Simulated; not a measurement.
# Magnetic state of YMn2 from several starts, part 2 of 2

Does YMn2 prefer parallel or opposed moments?

Plane-wave spin-polarised DFT; first run at PBEsol; each input names its own settings.

So far, largest site moment (μB): step 2 (order 1, typed as ferro ++++) 2.99; step 3 (order 2, typed as antiferro ++−−) 2.91; step 4 (run 3 (antiferro q=(0,0,1/2) +−+−+−−+)) 2.97.

### 5. Run 4 (antiferro q=(0,1/2,1/2) +−−++−−+)

Level of this step: PBEsol; plane-wave spin-polarised DFT, collinear, default PAW files, self-consistent single point.

The density is converged from the given moments; the state reached depends on that start.

This order needs a doubled cell of 12 atoms.

This run holds the same structure in another cell (b 5.431 → 10.861 Å, c 10.861 → 9.406 Å, α 60.0 → 30.0°, β 60.0 → 54.7°).

input.yaml reads:

```yaml
crystal:
  lattice:
    - [0.0, 3.84, 3.84]
    - [7.68, 0.0, 7.68]
    - [7.68, 3.84, 3.84]
  atoms:
    - { symbol: "Y", position: [0.0, 0.0, 0.0] }
    - { symbol: "Y", position: [0.0, 0.5, 0.0] }
    - { symbol: "Y", position: [0.25, 0.0, 0.25] }
    - { symbol: "Y", position: [0.25, 0.5, 0.25] }
    - { symbol: Mn, position: [0.625, 0.0, 0.625], spin: 3.5 }
    - { symbol: Mn, position: [0.625, 0.5, 0.625], spin: -3.5 }
    - { symbol: Mn, position: [0.125, 0.0, 0.625], spin: -3.5 }
    - { symbol: Mn, position: [0.125, 0.5, 0.625], spin: 3.5 }
    - { symbol: Mn, position: [0.625, 0.25, 0.125], spin: 3.5 }
    - { symbol: Mn, position: [0.625, 0.75, 0.125], spin: -3.5 }
    - { symbol: Mn, position: [0.625, 0.75, 0.625], spin: -3.5 }
    - { symbol: Mn, position: [0.625, 0.25, 0.625], spin: 3.5 }
magnetization:
  spin_polarized: true
kpoints:
  mp_grid: { grid: [8, 4, 8] }
hamiltonian:
  xc: pbesol
scf:
  occupations: { method: fermi_dirac, width: 0.05 }
  lower_state_search: "off"
checkpoint:
  write: ground.run
  compress: false
  write_wavefunctions: false
  write_every: 100000
```

Started as:

```sh
$ dft run input.yaml --threads 4 --pin off --max-ram 8192MiB --backend cpu --events-out ev --progress --plain --runs-dir out
```

Numbers of over 12 decimals in the logs are rounded to 6 here.

Log:

```text
[...]
Free energy (F): -46127.716039 eV
[...]
Internal energy: -46127.560224 eV  (E = F + TS)
E sigma→0 (E₀):  -46127.638131 eV
Entropy (-TS):   -0.155815 eV (-12.985 meV/atom)
Fermi energy:    12.852350 eV
[...]
[key lines of the parts left out:]
SCF converged after 10 iterations
Magnetization: 0.0000 μB (82.0000 up, 82.0000 down)
```

Elapsed: 30 s, on 4 threads of Arm Neoverse V1, shared host; peak memory 1.6 GiB; 2 min of CPU time.

The run ends antiferromagnetic, with moments up to 2.96 μB, 175 meV an atom below the first run in free energy.

### 6. Run 5 (antiferro q=(0,1/2,1/2) +−+−+−+−)

This order needs a doubled cell of 12 atoms.

input.yaml, the sections that differ from step 5:

```yaml
crystal:
  lattice:
    - [0.0, 3.84, 3.84]
    - [7.68, 0.0, 7.68]
    - [7.68, 3.84, 3.84]
  atoms:
    - { symbol: "Y", position: [0.0, 0.0, 0.0] }
    - { symbol: "Y", position: [0.0, 0.5, 0.0] }
    - { symbol: "Y", position: [0.25, 0.0, 0.25] }
    - { symbol: "Y", position: [0.25, 0.5, 0.25] }
    - { symbol: Mn, position: [0.625, 0.0, 0.625], spin: 3.5 }
    - { symbol: Mn, position: [0.625, 0.5, 0.625], spin: -3.5 }
    - { symbol: Mn, position: [0.125, 0.0, 0.625], spin: 3.5 }
    - { symbol: Mn, position: [0.125, 0.5, 0.625], spin: -3.5 }
    - { symbol: Mn, position: [0.625, 0.25, 0.125], spin: 3.5 }
    - { symbol: Mn, position: [0.625, 0.75, 0.125], spin: -3.5 }
    - { symbol: Mn, position: [0.625, 0.75, 0.625], spin: 3.5 }
    - { symbol: Mn, position: [0.625, 0.25, 0.625], spin: -3.5 }
# magnetization, kpoints, hamiltonian, scf, checkpoint: as in step 5
```

Log:

```text
[...]
Crystal: 12 atoms, lattice volume = 226.492 Å³
Basis set: ecut = 420 eV, 4429 PW (Γ), FFT grids on a1, a2−a3, −a1+a3
Bands: 116, of which v1, the nominal top of the filled ones, is band 82 counted from 1 (81 counted from 0)
Symmetry: 8 space group operations
[...]
k-points: 39 of 256 (time reversal used)
[...]
Free energy (F): -46127.299073 eV
[...]
Internal energy: -46127.156378 eV  (E = F + TS)
E sigma→0 (E₀):  -46127.227726 eV
Entropy (-TS):   -0.142694 eV (-11.891 meV/atom)
Fermi energy:    12.722956 eV
[...]
[key lines of the parts left out:]
SCF converged after 13 iterations
Magnetization: 0.0000 μB (82.0000 up, 82.0000 down)
```

Run time: 37 s. Hardware: 4 threads; peak memory 1.6 GiB; 2.4 min of CPU time.

The run ends antiferromagnetic, with moments up to 2.69 μB, 141 meV an atom below the first run in free energy.

### 7. Start 6: antiferro q=(0,0,1/2) +−+−+−+−

The cell is doubled to 12 atoms to hold this order.

input.yaml, the sections that differ from step 6:

```yaml
crystal:
  lattice:
    - [0.0, 3.84, 3.84]
    - [3.84, 0.0, 3.84]
    - [7.68, 7.68, 0.0]
  atoms:
    - { symbol: "Y", position: [0.0, 0.0, 0.0] }
    - { symbol: "Y", position: [0.0, 0.0, 0.5] }
    - { symbol: "Y", position: [0.25, 0.25, 0.125] }
    - { symbol: "Y", position: [0.25, 0.25, 0.625] }
    - { symbol: Mn, position: [0.625, 0.625, 0.3125], spin: 3.5 }
    - { symbol: Mn, position: [0.625, 0.625, 0.8125], spin: -3.5 }
    - { symbol: Mn, position: [0.125, 0.625, 0.3125], spin: 3.5 }
    - { symbol: Mn, position: [0.125, 0.625, 0.8125], spin: -3.5 }
    - { symbol: Mn, position: [0.625, 0.625, 0.0625], spin: 3.5 }
    - { symbol: Mn, position: [0.625, 0.625, 0.5625], spin: -3.5 }
    - { symbol: Mn, position: [0.625, 0.125, 0.3125], spin: 3.5 }
    - { symbol: Mn, position: [0.625, 0.125, 0.8125], spin: -3.5 }
kpoints:
  mp_grid: { grid: [8, 8, 4] }
# magnetization, hamiltonian, scf, checkpoint: as in step 6
```

Log:

```text
[...]
Crystal: 12 atoms, lattice volume = 226.492 Å³
Basis set: ecut = 420 eV, 4415 PW (Γ)
Bands: 116, of which v1, the nominal top of the filled ones, is band 82 counted from 1 (81 counted from 0)
Symmetry: 6 space group operations
[...]
k-points: 35 of 256 (time reversal used)
[...]
Starting moments: Σ|m| = 28 μB on 8 of 12 sites
[...]
Free energy (F): -46126.751227 eV
[...]
Internal energy: -46126.565475 eV  (E = F + TS)
E sigma→0 (E₀):  -46126.658351 eV
Entropy (-TS):   -0.185752 eV (-15.479 meV/atom)
Fermi energy:    12.705912 eV
[...]
[key lines of the parts left out:]
SCF converged after 21 iterations
Magnetization: -0.0000 μB (82.0000 up, 82.0000 down)
```

The job ended after 83 s (4 threads; peak memory 1.7 GiB; 5.5 min of CPU time).

The run ends antiferromagnetic, with moments up to 2.64 μB, 95.1 meV an atom below the first run in free energy.

### 8. Ranking

Lowest of the starts tried; no proof of the ground state. Ranking, by row:

| typed order | final state | order kept | energy over the lowest (meV an atom) | energy (meV a magnetic atom) | largest moment (μB) | net moment (μB a cell) | atoms |
| --- | --- | --- | --- | --- | --- | --- | --- |
| antiferro ++-- | antiferromagnetic | yes | 0 | 0 | 2.909 | 0 | 6 |
| antiferro q=(0,1/2,1/2) +--++--+ | antiferromagnetic | yes | 11.88 | 17.83 | 2.963 | 0 | 12 |
| antiferro q=(0,0,1/2) +-+-+--+ | antiferromagnetic | yes | 25.52 | 38.29 | 2.966 | 0 | 12 |
| antiferro q=(0,1/2,1/2) +-+-+-+- | antiferromagnetic | yes | 46.63 | 69.95 | 2.693 | 0 | 12 |
| antiferro q=(0,0,1/2) +-+-+-+- | antiferromagnetic | yes | 92.29 | 138.4 | 2.639 | 0 | 12 |
| ferro ++++ | ferromagnetic | yes | 187.4 | 281 | 2.992 | 11.36 | 6 |

### 9. What came out

```
lowest state found                : antiferromagnetic (typed antiferro ++−−)
largest site moment in that state : 2.91 μB
net moment a cell in that state   : 0 μB
next state                        : antiferromagnetic, 17.8 meV a magnetic atom higher
```

**Reading.** Of the runs that finished, the antiferromagnetic state from the start «antiferro ++−−» lies lowest, with moments up to 2.91 μB, 18 meV a magnetic atom below the next, another antiferromagnetic state. The moment on Mn5 and its copies runs from 2.56 to 2.99 μB over the orders, a modest change.

To bear in mind: Only free energies at a smearing of 0.05 eV are compared; with states at the Fermi level the differences shift at zero width. Only the starts of this study were tried; further patterns, canted and longer-period orders are not in the ranking. The cell is a database entry; whether it is the phase that this substance takes at low temperature was not checked, so the results belong to this structure alone. The program's own search for lower states was off in the run that this rests on.

[Logs and program files are shortened in this print: banners, set-up blocks, solver, clock and traceback lines can be left out without a mark of their own.]

[Logs are printed without paths, hosts, clocks, repeated set-up lines and the standing remarks that a program may print on its own settings, such as how far it seeks lower states.]

[Hosts, paths, dates, database ids (printed as entryN), source tags and the programs' standing remarks are cut or masked in the printed files.]

[Where a cell is said to come from a database of computed structures, the database is the Materials Project.]
